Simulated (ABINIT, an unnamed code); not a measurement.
# Re (Rhenium): vibrational entropy S against temperature, fitted and tested on a withheld row

System: Re (Rhenium), 2 Re in the cell, space group P6_3/mmc. Cell as run: a = 2.750, b = 2.750, c = 4.448 Å, angles 90.0, 90.0, 120.0°, 2 atoms.

Method: DFT PBEsol, scalar-relativistic, plane waves, PseudoDojo norm-conserving pseudopotentials (ABINIT 10.8.3). Settings shared by all rows: cutoff 30 Ha, 12×12×6 k-mesh, nonlocal form Legendre, Gaussian occupations, smearing width 0.01 Ha, 3×3×2 q-mesh, DOS mesh 19×19×10. The base run prints -0.31 GPa, mostly the error of a finite basis; the relaxation, with a smoothed and higher cutoff, had brought the cell to rest. These are harmonic frequencies at zero temperature: anharmonic shifts and linewidths and thermal expansion are left out. Spin-orbit coupling is left out, which can matter for the heavy elements here. Electron-phonon sums were run after this but are left out, since no second program bore their λ out within 30 %; a λ that a log prints is not taken as a result. The q mesh stands for a supercell only 8.2 Å across, so branches between the solved wavevectors are rough. The cutoff lies under the value recommended for these files.

Harmonic thermodynamic functions per atom, summed over the density of states scaled to three modes an atom; melting is ignored.

The table, with one value held back:

```tsv
temperature (K)	vibrational entropy S (J/mol-atom/K)
0	0.00
50	3.25
100	12.52
200	26.95
300	36.48
400	43.44
500	48.91
600	?
700	57.21
800	60.52
900	63.45
1000	66.06
```

**Question.** What vibrational entropy S should the row at temperature = 600 K hold? Fit a suitable law to the other rows.

**Law.** At high temperature the harmonic entropy is S = 3R [ln(T/θ₀) + 1] + b/T², with kθ₀ the geometric mean of ħω, so S − 3R ln T is a straight line in 1/T² (3R = 24.943 J/(mol K), T in K). Only rows from 300 K up are used. In symbols, S − 3R ln T = c0 + c1 (10⁴/T²), with vibrational entropy S in J/mol-atom/K.

**Fit.** Least squares on 7 rows: the means are 0.0388556 for 10⁴/T² and -106.112 for S − 3R ln T; the sums about the means are Sxx = 0.00819644 and Sxy = 0.036384. So c1 = Sxy/Sxx = 4.439 and c0 = -106.112 − c1 × 0.0388556 = -106.284.

```tsv
temperature (K)	10⁴/T²	S − 3R ln T	computed	fit	computed − fit
300	0.11111	-105.7917	36.48	36.481	-0.001
400	0.0625	-106.0075	43.44	43.441	-0.001
500	0.04	-106.1035	48.91	48.907	0.003
700	0.020408	-106.1962	57.21	57.213	-0.003
800	0.015625	-106.2169	60.52	60.522	-0.002
900	0.012346	-106.2249	63.45	63.446	0.004
1000	0.01	-106.2429	66.06	66.063	-0.003
```

The intercept is 3R (1 − ln θ₀), so θ₀ = exp(1 − c0/3R) = 193 K, or 134 cm⁻¹.

**Prediction.** At temperature = 600 K, 10⁴/T² = 0.027778, the fit gives S − 3R ln T = -106.1607, so the law predicts 53.400 J/mol-atom/K. The computed value is 53.40 J/mol-atom/K, within one unit of its last digit of the prediction. The row lies between fitted rows, so this is an interpolation.

Wall times in the study that this comes from, which may hold more runs than are used here (ABINIT, PBEsol, Re, 2 atoms, k-mesh 12×12×6, cutoff 30 Ha), on shared hosts:

| run | q-mesh | hardware | wall time |
| --- | --- | --- | --- |
| single point | – | 16 MPI ranks of Arm Neoverse V1 | 9.8 s |
| phonons by linear response | 3×3×2 | 16 MPI ranks of Arm Neoverse V1 | 15 min |
| phonon density of states | 3×3×2 | 1 thread of Arm Neoverse V1 | 0.65 s |

Each time is that of one step. Some steps read the files of earlier runs, which need not all be listed here.

[Host names and launcher messages were left out of these logs when they were recorded.]

[Logs are printed without paths, hosts, clocks, repeated set-up lines and the standing remarks that a program may print on its own settings, such as how far it seeks lower states.]

[Hosts, paths, dates, database ids (printed as entryN), source tags and the programs' standing remarks are cut or masked in the printed files.]
